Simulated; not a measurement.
**Bands by layer and vacuum level of the (001) face of hcp Be (8-atom slab)**

Aim: the bands that angle-resolved photoemission would see on the (001) face of hcp Be (8-atom slab), and the vacuum level.

Calculated with an electronic-structure code; DFT, PBEsol, plane-wave PAW, default files, scalar-relativistic.

Most raw output is cut from this account.

### 1. The structure

Symmetry: P6_3/mmc, No. 194, hexagonal system. Conventional cell: a = 2.285 Å, b = 2.285 Å, c = 3.584 Å, α = 90.00°, β = 90.00°, γ = 120.00°. Be has 12 Be at 2.23 to 2.29 Å nearest.

### 2. The crystal that the slab is cut from

The crystal itself, as given and without relaxation, is the reference for what the surface changes.

The input, input.yaml:

```yaml
crystal:
  lattice:
    - [2.2853, 0.0, 0.0]
    - [-1.14265, 1.9791278553, 0.0]
    - [0.0, 0.0, 3.5842]
  atoms:
    - { symbol: Be, position: [0.6666666667, 0.3333333333, 0.75] }
    - { symbol: Be, position: [0.3333333333, 0.6666666667, 0.25] }
kpoints:
  mp_grid: { grid: [12, 12, 6] }
scf:
  occupations: { method: fermi_dirac, width: 0.05 }
  n_extra_bands: 4
hamiltonian:
  xc: pbesol
  pseudopotentials: { kind: paw }
output:
  forces: true
  stress: true
```

Launch:

```
$ dft run input.yaml --threads 4 --pin off --max-ram 10240MiB --backend cpu --events-out ev --progress --plain --runs-dir out
```

Wall time 0.31 s (4 threads of Arm Neoverse V2, shared host); peak memory 0.23 GiB.

Numbers from this step:

- free energy: -180.6974 eV
- energy at zero smearing: -180.6967 eV
- smearing term TS: 0.001450 eV
- Fermi energy: 8.297 eV
- symmetry operations: 24
- pressure: -3.980 GPa

At this lattice the functional leaves a pressure of -4.0 GPa, which narrows the bands against the functional's own equilibrium.

The run ends at a pressure of -3.98 GPa.

### 3. Relaxation

System of this step: Be. The cell holds 8 atoms: 8 Be. Its edges and angles: a = 2.285 Å, b = 2.285 Å, c = 26.545 Å, α = 90.0°, β = 90.0°, γ = 120.0°. It derives from Be. How the cell was made: stoichiometric; both faces alike. Regions: L1, 1 atom (1 Be); L2, 1 atom (1 Be); L3, 1 atom (1 Be); mid, 2 atoms (2 Be); rest, 3 atoms (3 Be). Vacuum lies along c.

The cut or typed positions aren't at rest, and spectra shift with geometry, so the relaxation comes first. 2 atoms are held to stand for the bulk.

The input, input.yaml:

```yaml
crystal:
  lattice:
    - [2.2853, 0.0, 0.0]
    - [-1.14265, 1.9791278553, 0.0]
    - [0.0, 0.0, 26.5447]
  atoms:
    - { symbol: Be, position: [0.333333333, 0.666666667, 0.736293874] }
    - { symbol: Be, position: [0.666666667, 0.333333333, 0.668781339] }
    - { symbol: Be, position: [0.333333333, 0.666666667, 0.601268803] }
    - { symbol: Be, position: [0.666666667, 0.333333333, 0.533756268] }
    - { symbol: Be, position: [0.333333333, 0.666666667, 0.466243732] }
    - { symbol: Be, position: [0.666666667, 0.333333333, 0.398731197] }
    - { symbol: Be, position: [0.333333333, 0.666666667, 0.331218661] }
    - { symbol: Be, position: [0.666666667, 0.333333333, 0.263706126] }
kpoints:
  mp_grid: { grid: [18, 18, 1] }
scf:
  occupations: { method: fermi_dirac, width: 0.05 }
  n_extra_bands: 8
hamiltonian:
  xc: pbesol
  pseudopotentials: { kind: paw }
output:
  forces: true
  write_potential: true
  volumetric_format: []
relax:
  f_tol: 0.03
  max_steps: 45
  constraints: [{ sites: [3, 4] }]
```

It took 3.6 s on 4 threads; peak memory 0.39 GiB.

The steps of the relaxation:

```
step  energy less that of the first step (eV)  largest force component (eV/Å)
   1                                   0.0000                          0.0911
   2                                  -0.0013                          0.0419
   3                                  -0.0017                          0.0011
```

Forces are held to the 12 operations that the run works with; a distortion that breaks them can't arise in this run.

The atoms that moved most (Å):

```
atom     dx     dy      dz  length
 Be1  0.000  0.000   0.011   0.011
 Be8  0.000  0.000  -0.011   0.011
 Be2  0.000  0.000  -0.010   0.010
 Be7  0.000  0.000   0.010   0.010
```

Numbers from this step:

```
free energy               : -721.6761 eV
energy at zero smearing   : -721.6692 eV
smearing term TS          : 0.01365 eV
Fermi energy              : 1.563 eV
symmetry operations       : 12
work function, upper face : 5.426 eV
work function, lower face : 5.426 eV
```

The relaxation ends 0.2 meV an atom lower, with a largest force component of 0.0011 eV/Å on the free atoms.

### 4. Bands by layer

The main run: bands along the zone's path, each state's share in the top and middle regions, the DOS and the planar potential.

The input, input.yaml:

```yaml
crystal:
  lattice:
    - [2.2853, 0.0, 0.0]
    - [-1.14265, 1.9791278553, 0.0]
    - [0.0, 0.0, 26.5447]
  atoms:
    - { symbol: Be, position: [0.3333333333, 0.6666666667, 0.7367259291] }
    - { symbol: Be, position: [0.6666666667, 0.3333333333, 0.6684055893] }
    - { symbol: Be, position: [0.3333333333, 0.6666666667, 0.6010974207] }
    - { symbol: Be, position: [0.6666666667, 0.3333333333, 0.533756268] }
    - { symbol: Be, position: [0.3333333333, 0.6666666667, 0.466243732] }
    - { symbol: Be, position: [0.6666666667, 0.3333333333, 0.3989025793] }
    - { symbol: Be, position: [0.3333333333, 0.6666666667, 0.3315944107] }
    - { symbol: Be, position: [0.6666666667, 0.3333333333, 0.2632740709] }
kpoints:
  mp_grid: { grid: [18, 18, 1] }
scf:
  occupations: { method: fermi_dirac, width: 0.05 }
  n_extra_bands: 8
hamiltonian:
  xc: pbesol
  pseudopotentials: { kind: paw }
output:
  forces: true
  write_potential: true
  volumetric_format: []
  efg: { contact_densities: true }
  dos:
    projected: true
    de: 0.05
    e_range: [-30, 12]
    method: { smearing: { sigma: 0.15, scheme: gaussian } }
  eigenstates:
    kpoints:
      - [0.33333333, 0.33333333, 0.0]
      - [0.31666667, 0.31666667, 0.0]
      - [0.3, 0.3, 0.0]
      - [0.28333333, 0.28333333, 0.0]
      - [0.26666667, 0.26666667, 0.0]
      - [0.25, 0.25, 0.0]
      # [... 40 more points ...]
      - [0.36666667, 0.26666667, 0.0]
      - [0.35, 0.3, 0.0]
    e_range: [-8.0, 4.0]
    unfold:
      supercell_matrix: [[1, 0, 0], [0, 1, 0], [0, 0, 1]]
      layers:
        axis: 3
        edges: [0.112585, 0.365248, 0.398025, 0.601975, 0.634751, 0.887414]
```

The job ended after 3.3 s (4 threads; peak memory 0.42 GiB).

Numbers from this step:

```
zero of energy                                 : Fermi level
share of occupied states in no projected shell : 0.3583 of the occupied states in the window
DOS at the Fermi level                         : 1.567 states/eV/cell
work function, upper face                      : 5.425 eV
work function, lower face                      : 5.425 eV
```

A(k,E), total over k along the path and E. Zero: Fermi level.

Ten even steps from '_' (0.0 eV⁻¹) to '@' (6.8 eV⁻¹), each cell a mean:
```
__..::....__________..::::::..____________::==------::::::__
::::::__________________________________............--==::::
....::____..__________________________________________::--..
==----::::..__________________________..________________--==
--**==____....__________________________________________..--
::==__..____::..____________________..::::______________==--
@@==....____..::__________________..::____..__________--::##
##::..__..____::..______________..::______--________--::--%%
--::....__..____--..____________--______....--..::==::::**--
::::::..__..______--::______::--..____..__....==--..::**--::
....__....__..______::======--________..__..::....==**--::..
__::::..__..__..________..__________..__..__--++**==--::..__
__..::..__..__..__________________..__......::----::::::____
____..__..__..__..______________..____........::::::::______
____..::......____..__________....__..__....::::::::________
____..::::..__..____::..__..::..__..__....::::::..__________
______........__..____......____..__......::..______________
______::::......__::__________....__........________________
________::......____::::..::::____..__....::________________
________..::....::______..______::__....::..________________
__________......__::..________::__....::::__________________
__________::......__..::::::..__......::____________________
```
Columns: k along the path (Å⁻¹) from 0 to 4.34; rows upwards: E (eV) from -7.7 to 2.44.

A(k,E), top over k along the path and E. Zero: Fermi level.

Ten even steps from '0' (0.00 eV⁻¹) to '9' (1.62 eV⁻¹), each cell a mean:
```
113010000001111000000121111330
232000000000000000001100001242
221001000000000000011000000032
943222000000000000020000000029
485002200000000000110000000013
330201310000000000232000000074
921110140000000002400100000538
221010033000000024100400006533
221101005300000151002273494242
122111001640003720010138611421
010110100158886100010211134210
013111000001210000102124533100
002201010000000001011123322000
001110101000000010011122221000
001311110100000110201121100000
000121020011011002011210000000
000111102001110011112200000000
000121110200000210112100000000
000012110022122101021100000000
000002112000110020212000000000
000001220210001201120000000000
000001112012222011210000000000
```
Columns: k along the path (Å⁻¹) from 0 to 4.34; rows upwards: E (eV) from -7.7 to 2.44.

A(k,E), middle over k along the path and E. Zero: Fermi level.

Ten even steps from '0' (0.00 eV⁻¹) to '9' (3.84 eV⁻¹), each cell a mean:
```
001200000012221000000354443100
111000000000000000001112223411
002000000000000000000000000220
012110000000000000000000000030
122000000000000000000000000011
130000000000000000001000000012
641000000000000000000000000003
821010000000000000000100000029
210001000000000000001000000152
211001000000000000010000001522
110000100000000000000120035321
011000000000000000100025542220
021100010000000001000112222200
001010001000000010000011123000
001100000100000110000012331000
001110000021012100000123100000
000100000001110000001120000000
000210000000000000000100000000
000120000011001000011200000000
000011001000000010101100000000
000011010100000101012000000000
000002001001111010020000000000
```
Columns: k along the path (Å⁻¹) from 0 to 4.34; rows upwards: E (eV) from -7.7 to 2.44.

Peaks of A(k,E) at the labelled points: for each region the eleven nearest the zero at most, each over 6 % of that point's highest, and the highest may be left out; weight and spread sum the levels within three half widths or 0.3 eV, so near peaks share levels. Peaks of the spectral function, the first 40 of 57 rows:

```
point  weight on  E (eV)  A (1/eV)  weight near the peak  rms spread of levels (eV)
    K      total      -2     4.121                     1                          0
    K      total   -1.34      4.57                     1                          0
    K      total    -0.9     10.58                     4                       0.07
    K      total   -0.78     10.86                     5                      0.153
    K      total   -0.46     12.01                     3                      0.021
    K      total    0.56     4.633                     1                          0
    K      total    0.86     8.232                     2                          0
    K      total    1.84     4.092                     1                          0
    K        top      -2     0.282                 0.063                          0
    K        top   -1.34     0.961                 0.227                          0
    K        top   -0.46     4.588                 1.212                       0.02
    K        top    0.56     1.444                 0.291                          0
    K        top    0.86     4.029                     1                          0
    K        top    1.84     1.043                 0.252                          0
    K     middle      -2     3.006                 0.741                          0
    K     middle   -1.34     1.644                 0.314                          0
    K     middle    -0.9     8.949                 3.031                      0.067
    K     middle    -0.5     1.779                 1.367                      0.115
    K     middle    0.56      1.53                  0.37                          0
    K     middle    1.84     1.233                 0.304                          0
    Γ      total    -7.6     3.976                     1                          0
    Γ      total   -6.34      3.98                     1                          0
    Γ      total   -5.02     3.974                     1                          0
    Γ      total    -2.6     4.546                     2                      0.098
    Γ      total    -2.4     4.536                     2                      0.098
    Γ      total     2.4     3.963                     1                          0
    Γ        top    -7.6     1.044                 0.262                          0
    Γ        top   -6.34     1.084                 0.273                          0
    Γ        top   -5.02     0.716                 0.179                          0
    Γ        top    -2.6     2.014                 0.875                      0.098
    Γ        top    -2.4     1.957                 0.875                      0.098
    Γ        top     2.4     0.708                 0.179                          0
    Γ     middle    -7.6     1.249                 0.314                          0
    Γ     middle   -6.34     1.083                 0.271                          0
    Γ     middle   -5.02     2.299                 0.581                          0
    Γ     middle    -2.6     0.235                 0.122                      0.096
    Γ     middle    -2.4     0.324                 0.122                      0.096
    Γ     middle     2.4     2.197                 0.555                          0
    M      total   -4.56     4.147                     1                          0
    M      total   -4.08     4.246                     1                          0
```

The DOS has structure finer than the step of the table below, so its rows give means over 0.5 eV, whole bins alone (the curve runs from -12.6 to 4.88 eV). Peaks (eV: height): total -5.33: 2.22, -4.22: 2.70, -3.12: 2.43, -2.42: 2.75, -1.52: 2.58, -1.02: 2.60, 2.88: 3.15; Be 2s -8.43: 1.35, -7.53: 1.35, -7.03: 1.53, -5.92: 1.56, -5.33: 1.86, -4.22: 1.83, 2.17: 1.46; Be 2p* -3.12: 1.27, -2.42: 1.56, -1.02: 1.81, -0.12: 1.46, 0.47: 1.13, 2.88: 2.16.

* holds the states left over by the projection beside any projected weight of its own. DOS against E, zero at the Fermi level; means over each step; values in states/eV/cell:

```
E (eV)   total   Be 2s   Be 2p*
 -11.5       0       0        0
 -11.0  0.0383  0.0379   3.4e-4
 -10.5   0.257   0.255  0.00271
 -10.0   0.473   0.466  0.00637
  -9.5   0.637   0.626   0.0113
  -9.0   0.807   0.788   0.0180
  -8.5    1.02   0.991   0.0310
  -8.0   0.944   0.908   0.0358
  -7.5    1.21    1.15   0.0625
  -7.0    1.35    1.26   0.0863
  -6.5    1.32    1.20    0.117
  -6.0    1.59    1.41    0.185
  -5.5    1.55    1.31    0.234
  -5.0    1.78    1.40    0.372
  -4.5    1.92    1.38    0.542
  -4.0    1.97    1.28    0.693
  -3.5    1.77   0.996    0.773
  -3.0    1.99   0.954     1.04
  -2.5    2.22   0.963     1.25
  -2.0    2.08   0.859     1.22
  -1.5    2.30   0.827     1.47
  -1.0    2.24   0.722     1.52
  -0.5    1.55   0.459     1.09
   0.0    1.41   0.379     1.03
   0.5    1.19   0.224    0.967
   1.0   0.565  0.0760    0.489
   1.5   0.812  0.0954    0.717
   2.0    1.91   0.856     1.06
   2.5    2.68   0.858     1.82
   3.0    2.94   0.829     2.11
   3.5    2.25   0.561     1.69
   4.0    1.96   0.491     1.47
   4.5    2.30   0.488     1.82
```

This run's widths, added to any smearing of the DOS itself: Gaussian 0.35 eV, Lorentzian 0.1 eV. The intensity by binding energy, zero at the Fermi level; values in % of the maximum within 13 eV:

```
binding energy (eV)  21.2 eV  150 eV  1486.7 eV  8047.8 eV = 9251.7 eV
               -1.0     1.17   0.812      0.721                  0.711
               -0.5     2.73    1.75       1.51                   1.48
                0.0     37.5    21.6       18.0                   17.6
                0.5     62.5    37.3       31.5                   30.8
                1.0     88.6    55.4       47.9                   47.0
                1.5     94.2    64.6       55.4                   54.4
                2.0     89.0    65.5       58.3                   57.4
                2.5     93.5    71.4       64.3                   63.4
                3.0     86.4    70.5       64.5                   63.8
                3.5     80.1    72.1       67.2                   66.7
                4.0     88.3    85.5       82.8                   82.4
                4.5     88.7    91.5       89.7                   89.4
                5.0     84.3    91.5       91.6                   91.5
                5.5     75.1    84.6       86.0                   86.0
                6.0     76.9    89.2       90.7                   90.7
                6.5     66.3    77.6       80.3                   80.5
                7.0     66.8    79.8       82.2                   82.3
                7.5     60.3    72.1       75.2                   75.5
                8.0     48.9    59.0       61.6                   61.8
                8.5     50.4    60.8       64.0                   64.3
                9.0     40.2    48.3       51.6                   51.8
                9.5     31.8    38.1       41.1                   41.3
               10.0     23.4    27.7       30.5                   30.7
               10.5     13.0    15.2       17.2                   17.3
               11.0     2.94    3.40       3.81                   3.85
               11.5        -   0.738      0.789                  0.793
               12.0        -   0.473      0.498                  0.500
               12.5        -   0.352      0.367                  0.368
```

(Continued in part 2 of 2.)

[Logs are printed without paths, hosts, clocks, repeated set-up lines and the standing remarks that a program may print on its own settings, such as how far it seeks lower states.]

[Hosts, paths, dates, database ids (printed as entryN), source tags and the programs' standing remarks are cut or masked in the printed files.]

[Maps of the electrostatic potential energy from the program leave out the sawtooth potential of an applied field or a dipole correction, so their vacuum need not be flat; work functions include it.]
